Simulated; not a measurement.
# Bands, cutoff and cost in G0W0 for CsSnBr3 (Pm-3m), part 2 of 2

Aim: see how the G0W0 gap of CsSnBr3 (Pm-3m) on PBE moves with empty bands and screening cutoff, and what each rung costs.

G0W0 on PBE, plane waves, PAW. Known limits of the many-body steps: not at the basis limit; screening runs away on this mesh; no spin-orbit coupling; coarse k mesh.

So far. Step 4 (1091 empty bands, screening to 180 eV): Against the run with 4×4×4 mesh, 507 empty bands, screening to 108 eV, the gap moves by +0.13 eV. Step 5 (Changing the k mesh: 2×2×2 mesh, 507 empty bands …): Against the run with 4×4×4 mesh, 507 empty bands, screening to 108 eV, the gap moves by +0.04 eV, while the start moved by −0.06 eV.

**6. Changing the frequency model: 4×4×4 mesh, 1091 empty bands, screening to 180 eV, plasmon pole**

A plasmon pole stands in for the full frequency dependence of the screening; this run shows what that costs in accuracy. Bands and cutoff differ from the step before, so it is read against an earlier run that matches them.

Input file input.yaml:

```yaml
crystal:
  lattice:
    - [5.83900561, 0.0, 0.0]
    - [0.0, 5.83900561, 0.0]
    - [0.0, 0.0, 5.83900561]
  atoms:
    - { symbol: Cs, position: [0.0, 0.0, 0.0] }
    - { symbol: Sn, position: [0.5, 0.5, 0.5] }
    - { symbol: Br, position: [0.5, 0.0, 0.5] }
    - { symbol: Br, position: [0.5, 0.5, 0.0] }
    - { symbol: Br, position: [0.0, 0.5, 0.5] }
kpoints:
  mp_grid: { grid: [4, 4, 4] }
hamiltonian:
  xc: pbe
scf:
  occupations: { method: fixed }
gw:
  n_empty_bands: 1091
  ecut_chi: 180.0
  qp_bands: [v2, c2]
  qp_kpoints: band_edges
  screening: { model: godby_needs }
```

On the command line:

```
dft run input.yaml --threads 3 --pin off --max-ram 92160MiB --backend cuda --events-out ev --progress --plain --runs-dir out --devices 1 --max-vram 13GiB  # rebuilt from the run's record
```

Numbers of over 12 decimals in the logs are rounded to 6 here.

The program printed:

```text
GPUs: using 1 of 1 available (devices: 1).
[...]
GPU FFT provider: cuFFT
GPU libraries: cuBLAS 13.8.2, cuFFT 12.4.0, cuSOLVER 12.3.4
Crystal: 5 atoms, lattice volume = 199.075 Å³
Basis set: ecut = 420 eV, 3887 PW (Γ)
Bands: 27, of which v1, the nominal top of the filled ones, is band 22 counted from 1 (21 counted from 0)
Symmetry: 48 space group operations
[...]
k-points: 10 of 64
[...]
8    23      5.3092    -8.4237    -3.5032   -12.0494  0.7867     5.4318     5.4317  root
     8    24      5.3092    -8.4237    -3.5032   -12.0494  0.7867     5.4318     5.4317  root
     9    21      2.0391   -19.5940     2.6751   -15.8084  0.7585     0.9138     0.9286  root
     9    22      4.5423   -18.0605     0.2340   -17.3270  0.7750     4.0412     4.0427  root
     9    23      5.0390    -7.9729    -3.4667   -11.5509  0.7895     5.1504     5.1503  root
     9    24      5.0390    -7.9729    -3.4667   -11.5509  0.7895     5.1504     5.1503  root
[key lines of the parts left out:]
SCF converged after 6 iterations
Free energy (F): -20050.675788 eV
Fermi energy:    4.542287 eV
```

Elapsed: 29 s, on 1 × NVIDIA H100 80GB HBM3 (shared by 6 runs) with 3 threads of AMD EPYC 7R13 (Zen 3), shared host; peak memory 6.1 GiB; 62 s of CPU time.

Numbers from this step:

| Item | Value |
| --- | --- |
| bands summed | 1113 |
| plasmon-pole fit frequency | 17.46 eV |
| RPA ε∞ on this mesh (eigenvalues) | 23.59, 23.59, 23.59 |
| plane waves in the screening matrix | 1045 |
| G0W0 gap on the mesh | 1.108 eV |
| k of the valence top | -0.5, -0.5, -0.5 |
| k of the conduction bottom | -0.5, -0.5, -0.5 |
| starting gap on the mesh | 0.4967 eV |
| least direct G0W0 gap on the computed points | 1.108 eV |

Against the run with 4×4×4 mesh, 1091 empty bands, screening to 180 eV, the gap moves by −0.03 eV.

**7. Changing the files and raising the bands: 4×4×4 mesh, 1618 empty bands, screening to 234 eV, hard PAW files**

Other atomic data (hard PAW) test the pseudisation: the cutoff goes from 420 to 680 eV and the valence electrons from 44 to 82, which opens shells that were frozen. Bands and screening cutoff change too, so the step is no clean test of the files.

input.yaml, the sections that differ from step 6:

```yaml
hamiltonian:
  xc: pbe
  pseudopotentials: { kind: paw, source: dft }
gw:
  n_empty_bands: 1618
  ecut_chi: 234.0
  qp_bands: [v2, c2]
  qp_kpoints: band_edges
  screening: { model: contour_deformation }
# crystal, kpoints, scf: as in step 6
```

The program printed:

```text
GPUs: using 1 of 1 available (devices: 1).
[...]
GPU FFT provider: cuFFT
GPU libraries: cuBLAS 13.8.2, cuFFT 12.4.0, cuSOLVER 12.3.4
Crystal: 5 atoms, lattice volume = 199.075 Å³
Basis set: ecut = 680 eV, 8121 PW (Γ)
Bands: 50, of which v1, the nominal top of the filled ones, is band 41 counted from 1 (40 counted from 0)
Symmetry: 48 space group operations
[...]
k-points: 10 of 64
[...]
8    42      6.6601    -8.4254    -3.5933   -12.0523  0.7248     6.6937     6.6936  root
     8    43      6.6601    -8.4254    -3.5933   -12.0523  0.7248     6.6937     6.6936  root
     9    40      3.3903   -19.5952     2.5567   -15.8093  0.6906     2.1701     2.1610  root
     9    41      5.8904   -18.0533     0.0715   -17.3259  0.7194     5.2256     5.2345  root
     9    42      6.3899    -7.9760    -3.5473   -11.5550  0.7287     6.4216     6.4215  root
     9    43      6.3899    -7.9760    -3.5473   -11.5550  0.7287     6.4216     6.4215  root
[key lines of the parts left out:]
SCF converged after 9 iterations
Free energy (F): -33838.347639 eV
Fermi energy:    5.890400 eV
```

Elapsed: 78 s, on 1 × NVIDIA H100 80GB HBM3 (shared by 6 runs) with 3 threads; peak memory 8.7 GiB; 2.1 min of CPU time.

This step gave:

```yaml
bands_summed: 1659
rpa_eps_infinity_on_this_mesh_eigenvalues: 23.31, 23.31, 23.31
plane_waves_in_the_screening_matrix: 1647
g0w0_gap_on_the_mesh: 1.187 eV
k_of_the_valence_top: -0.5, -0.5, -0.5
k_of_the_conduction_bottom: -0.5, -0.5, -0.5
starting_gap_on_the_mesh: 0.4995 eV
least_direct_g0w0_gap_on_the_computed_points: 1.187 eV
```

Against the run with 4×4×4 mesh, 1091 empty bands, screening to 180 eV, the gap moves by +0.05 eV.

**8. Convergence and cost**

Times are wall times on 1 × NVIDIA H100 80GB HBM3 (shared by 6 runs) with 3 threads of AMD EPYC 7R13 (Zen 3), shared host, good to a factor of about two.

```
 mesh        files            frequency  bands summed  cutoff (eV)  start (eV)  G0W0 (eV)   time  host memory (GiB)
4×4×4  default PAW  contour deformation           201           54       0.497      0.805  7.2 s                1.3
4×4×4  default PAW  contour deformation           529          108       0.497      1.007   14 s                2.0
4×4×4  default PAW  contour deformation          1113          180       0.497      1.135   34 s                4.3
2×2×2  default PAW  contour deformation           529          108       0.441      1.042  8.7 s                1.5
4×4×4  default PAW         plasmon pole          1113          180       0.497      1.108   29 s                6.1
4×4×4     hard PAW  contour deformation          1659          234       0.500      1.187   78 s                8.7
```

How the two edges are built up, in eV (the quasiparticle level is the starting level plus Σx plus Σc less Vxc):

```
       run               edge  start      Σx     Σc     Vxc     Z    QP
 201 bands        valence top   4.54  -18.06   0.80  -17.33  0.73  4.61
 201 bands  conduction bottom   5.04   -7.97  -3.20  -11.55  0.73  5.41
 529 bands        valence top   4.54  -18.06   0.39  -17.33  0.72  4.20
 529 bands  conduction bottom   5.04   -7.97  -3.41  -11.55  0.73  5.20
1113 bands        valence top   4.54  -18.06   0.15  -17.33  0.72  3.96
1113 bands  conduction bottom   5.04   -7.97  -3.52  -11.55  0.73  5.10
```

**9. Results**

| Item | Value |
| --- | --- |
| 201 bands, 54 eV | 0.805 eV |
| 529 bands, 108 eV | 1.007 eV |
| 1113 bands, 180 eV | 1.135 eV |
| estimated limit in bands and cutoff | 1.25 eV |
| mesh and start | 4×4×4, PBE |

A line in one over the bands through the two highest rungs gives 1.25 eV, +0.12 eV from the top rung; the pair below gives 1.13 eV, so the estimate is still climbing. The rungs stand 0.45 eV (201 bands), 0.25 eV (529 bands) and 0.12 eV (1113 bands) from it. From 201 to 1113 bands the gap moves by +0.33 eV while the time grows 4.7-fold. Σc changes by −0.65 eV at the valence top and −0.32 eV at the conduction bottom, so the valence edge carries most of the change. On the 2×2×2 mesh in place of 4×4×4 the gap differs by +0.04 eV, of which −0.06 eV is already in the start. The plasmon-pole model gives −0.03 eV against contour deformation, 4 % of the correction. With hard PAW files and 1659 bands the gap is 1.19 eV; the line for the default PAW files gives 1.17 eV at that count, a difference of +0.01 eV that holds the line's own error too. The 4×4×4 mesh is coarse for this cell (its supercell is 23 Å along the shortest edge). The RPA ε∞ on it, from the PBE start, is 23.59; such meshes misread the long-range screening, most where the gap is narrow. This is the ideal cubic cell; many perovskites, halides above all, are cubic only on average, and local tilts or off-centring can widen the gap. The many-body steps are scalar-relativistic: spin-orbit coupling is not in them.

[Paths, hosts, dates, memory and timing lines, banners, echoed tables and standing remarks are left out of the program output.]

[Logs are printed without paths, hosts, clocks, repeated set-up lines and the standing remarks that a program may print on its own settings, such as how far it seeks lower states.]

[Runs of the session that timed out or met a known fault of the program may be left out.]

[Cells called generated may have been cut or substituted from an entry of the Crystallography Open Database or the Materials Project.]

[Hosts, paths, dates, database ids (printed as entryN), source tags and the programs' standing remarks are cut or masked in the printed files.]
